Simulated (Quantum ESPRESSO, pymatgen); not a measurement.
## How much do settings move the PBE cell of SiO2 (Stishovite)?

A determination of SiO2 (Stishovite) (doi:10.1007/BF00308155, 1986; from the Crystallography Open Database) has the symmetry P4_2/mnm by its coordinates and, in the standard setting, a = 4.1811 Å, c = 2.6665 Å, at 300.15 K. Of 5 other database entries left by a screen for date, conditions and known doubts (one for each paper, copies merged, outliers from papers on other subjects dropped), 5 agree within 0.3 % on the edges; their volumes differ by -0.2 to 0.0 %. The database also has entries of this formula in P3_221, C2/c and P4_12_12, which weren't examined. The calculations give a static lattice, without the thermal and zero-point expansion that the measured cell holds, so a cell somewhat smaller than measured can be the better one. Before PBE is judged against this, how far do numerical settings move its result?

Method: plane-wave DFT, scalar-relativistic, without spin-orbit coupling; levels PBE, program as each step says, in Quantum ESPRESSO 7.5.

Report form: the programs' logs are mostly left out.

## Step 1: The structure

It takes space group P4_2/mnm (No. 136, tetragonal). The conventional cell has a = 4.181 Å, b = 4.181 Å, c = 2.667 Å, α = 90.00°, β = 90.00°, γ = 90.00°. Si has 6 O at 1.76 to 1.81 Å nearest. O has 3 Si at 1.76 to 1.81 Å nearest. Farther neighbours and most contacts between anions are not listed.

## Step 2: PBE, the base run (Quantum ESPRESSO, GBRV 1.5 ultrasoft)

PBE is the base level; it sets the cell against which the other runs are read. The cutoff is 544 eV.

File pw.in:

```
&control
  calculation = 'vc-relax'
  pseudo_dir = './'
  outdir = './tmp'
  disk_io = 'none'
  tstress = .true.
  tprnfor = .true.
  forc_conv_thr = 3.89e-04
  etot_conv_thr = 1.0e-4
  nstep = 60
/
&system
  ibrav = 0
  nat = 6
  ntyp = 2
  ecutwfc = 40
  ecutrho = 240
  occupations = 'smearing'
  smearing = 'fd'
  degauss = 0.00367
/
&electrons
  conv_thr = 3.0e-08
  mixing_beta = 0.4
  electron_maxstep = 120
/
&ions
/
&cell
  press_conv_thr = 0.15
/
ATOMIC_SPECIES
  Si 28.085 si_pbe_v1.uspp.F.UPF
  O 15.999 o_pbe_v1.2.uspp.F.UPF
CELL_PARAMETERS angstrom
  4.18110000 0.00000000 0.00000000
  0.00000000 4.18110000 0.00000000
  0.00000000 0.00000000 2.66650000
ATOMIC_POSITIONS crystal
  Si 0.00000000 0.00000000 0.00000000
  Si 0.50000000 0.50000000 0.50000000
  O 0.30580000 0.30580000 0.00000000
  O 0.19420000 0.80580000 0.50000000
  O 0.69420000 0.69420000 0.00000000
  O 0.80580000 0.19420000 0.50000000
K_POINTS automatic
  7 7 10 0 0 0
```

Launch:

```sh
$ OMP_NUM_THREADS=1 mpirun -n 4 pw.x -nk 4 -in pw.in > pw.x.log
```

It took 46 s on 4 MPI ranks of Arm Neoverse V1, shared host; peak memory 0.31 GiB; 3.1 min of CPU time.

The steps of the relaxation:

| step | energy less that of the first step (eV) | largest force (eV/Å) | volume (Å³) |
| --- | --- | --- | --- |
| 1 | 0.0000 | 0.0539 | 46.61 |
| 2 | -0.0285 | 0.3033 | 49.21 |
| 3 | -0.0527 | 0.0918 | 48.27 |
| 4 | -0.0535 | 0.0389 | 48.24 |
| 5 | -0.0538 | 0.0019 | 48.29 |
| 6 | -0.0538 | 0.0008 | 48.31 |
| 7 | -0.0538 | 0.0002 | 48.31 |
| 8 | -0.0554 | 0.0008 | 48.31 |

| conventional cell, symmetrised | before | after | change |
| --- | --- | --- | --- |
| a (Å) | 4.181 | 4.237 | +1.3 % |
| b (Å) | 4.181 | 4.237 | +1.3 % |
| c (Å) | 2.667 | 2.691 | +0.9 % |
| volume (Å³/atom) | 7.77 | 8.05 | +3.6 % |

Final coordinates:

```
CELL_PARAMETERS angstrom
4.23737 0.00000 0.00000
0.00000 4.23737 0.00000
0.00000 0.00000 2.69085
ATOMIC_POSITIONS crystal
Si 0.00000 0.00000 0.00000
Si 0.50000 0.50000 0.50000
O 0.30696 0.30696 0.00000
O 0.19304 0.80696 0.50000
O 0.69304 0.69304 0.00000
O 0.80696 0.19304 0.50000
```

Quantum ESPRESSO ends a cell relaxation with one calculation on a basis chosen anew, whose energy isn't comparable with those of the walk. The program keeps the symmetry of the start, so no distortion to lower symmetry was tested.

Conventional cell: a = 4.2374 Å (+1.35 %), c = 2.6909 Å (+0.91 %); volume 8.052 Å³ an atom.

PBE: volume error +3.6 %.

## Step 3: PBE, cutoff 735 eV

This run takes the base input with another plane-wave cutoff, for wavefunctions and density alike. Stress converges more slowly with the basis than energy does, so cells feel a low cutoff first.

pw.in: that of step 2 with these lines changed.

```diff
@@ -15,4 +15,4 @@
   ntyp = 2
-  ecutwfc = 40
-  ecutrho = 240
+  ecutwfc = 54
+  ecutrho = 324
   occupations = 'smearing'
```

The job ended after 72 s (4 MPI ranks; peak memory 0.39 GiB).

Conventional cell: a = 4.2363 Å (+1.32 %), c = 2.6903 Å (+0.89 %); volume 8.047 Å³ an atom.

PBE, cutoff 735 eV: volume error +3.6 %, against +3.6 % for PBE; the edges move by 0.03 % at most.

## Step 4: PBE, k-mesh 5×5×8

This run takes the base input with another k-mesh, to see whether the cell has converged in Brillouin-zone sampling.

pw.in: that of step 3 with these lines changed.

```diff
@@ -15,4 +15,4 @@
   ntyp = 2
-  ecutwfc = 54
-  ecutrho = 324
+  ecutwfc = 40
+  ecutrho = 240
   occupations = 'smearing'
@@ -46,2 +46,2 @@
 K_POINTS automatic
-  7 7 10 0 0 0
+  5 5 8 0 0 0
```

Wall time 28 s (4 MPI ranks); peak memory 0.3 GiB.

Conventional cell: a = 4.2374 Å (+1.35 %), c = 2.6909 Å (+0.91 %); volume 8.052 Å³ an atom.

PBE, k-mesh 5×5×8: volume error +3.6 %, against +3.6 % for PBE; the edges move by 0.00 % at most.

## Step 5: PBE, cutoff 408 eV

pw.in: that of step 4 with these lines changed.

```diff
@@ -15,4 +15,4 @@
   ntyp = 2
-  ecutwfc = 40
-  ecutrho = 240
+  ecutwfc = 30
+  ecutrho = 180
   occupations = 'smearing'
@@ -46,2 +46,2 @@
 K_POINTS automatic
-  5 5 8 0 0 0
+  7 7 10 0 0 0
```

Run time: 24 s. Hardware: 4 MPI ranks; peak memory 0.26 GiB.

Conventional cell: a = 4.1631 Å (-0.43 %), c = 2.6699 Å (+0.13 %); volume 7.712 Å³ an atom.

The last calculation, on a fresh basis, leaves -0.66 GPa. That residue limits the comparison, and a cutoff test may show a larger error.

PBE, cutoff 408 eV: volume error -0.7 %, against +3.6 % for PBE; the edges move by 1.75 % at most.

## Step 6: PBE, k-mesh 9×9×13

pw.in: that of step 5 with these lines changed.

```diff
@@ -15,4 +15,4 @@
   ntyp = 2
-  ecutwfc = 30
-  ecutrho = 180
+  ecutwfc = 40
+  ecutrho = 240
   occupations = 'smearing'
@@ -46,2 +46,2 @@
 K_POINTS automatic
-  7 7 10 0 0 0
+  9 9 13 0 0 0
```

The job ended after 79 s (4 MPI ranks; peak memory 0.33 GiB).

Conventional cell: a = 4.2374 Å (+1.35 %), c = 2.6908 Å (+0.91 %); volume 8.052 Å³ an atom.

PBE, k-mesh 9×9×13: volume error +3.6 %, against +3.6 % for PBE; the edges move by 0.00 % at most.

## Step 7: PBE (QE, PseudoDojo)

Quantum ESPRESSO runs PBE again with another set of potentials, PseudoDojo 0.4.1 norm-conserving, and a cutoff of 1143 eV that wasn't tested.

pw.in: that of step 6 with these lines changed.

```diff
@@ -15,4 +15,4 @@
   ntyp = 2
-  ecutwfc = 40
-  ecutrho = 240
+  ecutwfc = 84
+  ecutrho = 336
   occupations = 'smearing'
@@ -32,4 +32,4 @@
 ATOMIC_SPECIES
-  Si 28.085 si_pbe_v1.uspp.F.UPF
-  O 15.999 o_pbe_v1.2.uspp.F.UPF
+  Si 28.085 Si.upf
+  O 15.999 O.upf
 CELL_PARAMETERS angstrom
@@ -46,2 +46,2 @@
 K_POINTS automatic
-  9 9 13 0 0 0
+  7 7 10 0 0 0
```

Wall time 1.8 min (4 MPI ranks); peak memory 0.36 GiB.

Conventional cell: a = 4.2282 Å (+1.13 %), c = 2.6891 Å (+0.85 %); volume 8.012 Å³ an atom.

PBE (QE, PseudoDojo): volume error +3.1 %, against +3.6 % for PBE; the edges move by 0.22 % at most; the session doesn't test why.

## Step 8: All runs together

| run | Δa (%) | Δc (%) | c/a | ΔV (%) | largest atom shift from the start (Å) | wall time |
| --- | --- | --- | --- | --- | --- | --- |
| PBE | +1.35 | +0.91 | 0.6350 | +3.6 | 0.007 | 46 s |
| PBE, cutoff 735 eV | +1.32 | +0.89 | 0.6351 | +3.6 | 0.007 | 72 s |
| PBE, k-mesh 5×5×8 | +1.35 | +0.91 | 0.6350 | +3.6 | 0.007 | 28 s |
| PBE, cutoff 408 eV | -0.43 | +0.13 | 0.6413 | -0.7 | 0.003 | 24 s |
| PBE, k-mesh 9×9×13 | +1.35 | +0.91 | 0.6350 | +3.6 | 0.007 | 79 s |
| PBE (QE, PseudoDojo) | +1.13 | +0.85 | 0.6360 | +3.1 | 0.006 | 1.8 min |

The measured c/a is 0.6378. Shifts are changes of fractional coordinates times the final cell. Quantum ESPRESSO times are on 4 MPI ranks of Arm Neoverse V1, shared host.

## Step 9: What came out

| Quantity | Value |
| --- | --- |
| measured volume | 7.769 Å³ an atom |
| PBE, base settings | 8.052 Å³ an atom (+3.6 %) |
| range over the runs of the table | -0.7 to +3.6 % |

Among the runs of the table, settings and potentials move the PBE volume by 4.4 points at most (PBE, cutoff 408 eV) and single edges by 1.78 %, against a volume error of +3.6 % in the base run. A denser mesh and a higher cutoff move no edge by more than 0.03 %. With other potentials the volume differs by -0.5 points (PBE (QE, PseudoDojo)); their own cutoffs and meshes weren't tested, so this compares set-ups and not programs. Thermal and zero-point motion add to the measured volume, from a few tenths of a percent in stiff or open networks to a few percent in soft salts, soft metals and crystals of the lightest elements. A static lattice lacks it, so the fair target lies below the measured volume, by an amount that wasn't calculated. The other entries differ from the reference by up to 0.2 % in volume. The series held 10 more runs that this account leaves out, of which 2 used unsound settings on purpose. Their results may lie outside the ranges given here.

[Logs are printed without paths, hosts, clocks, repeated set-up lines and the standing remarks that a program may print on its own settings, such as how far it seeks lower states.]

[Hosts, paths, dates, database ids (printed as entryN), source tags and the programs' standing remarks are cut or masked in the printed files.]

[Quantum ESPRESSO's closing line is left out.]
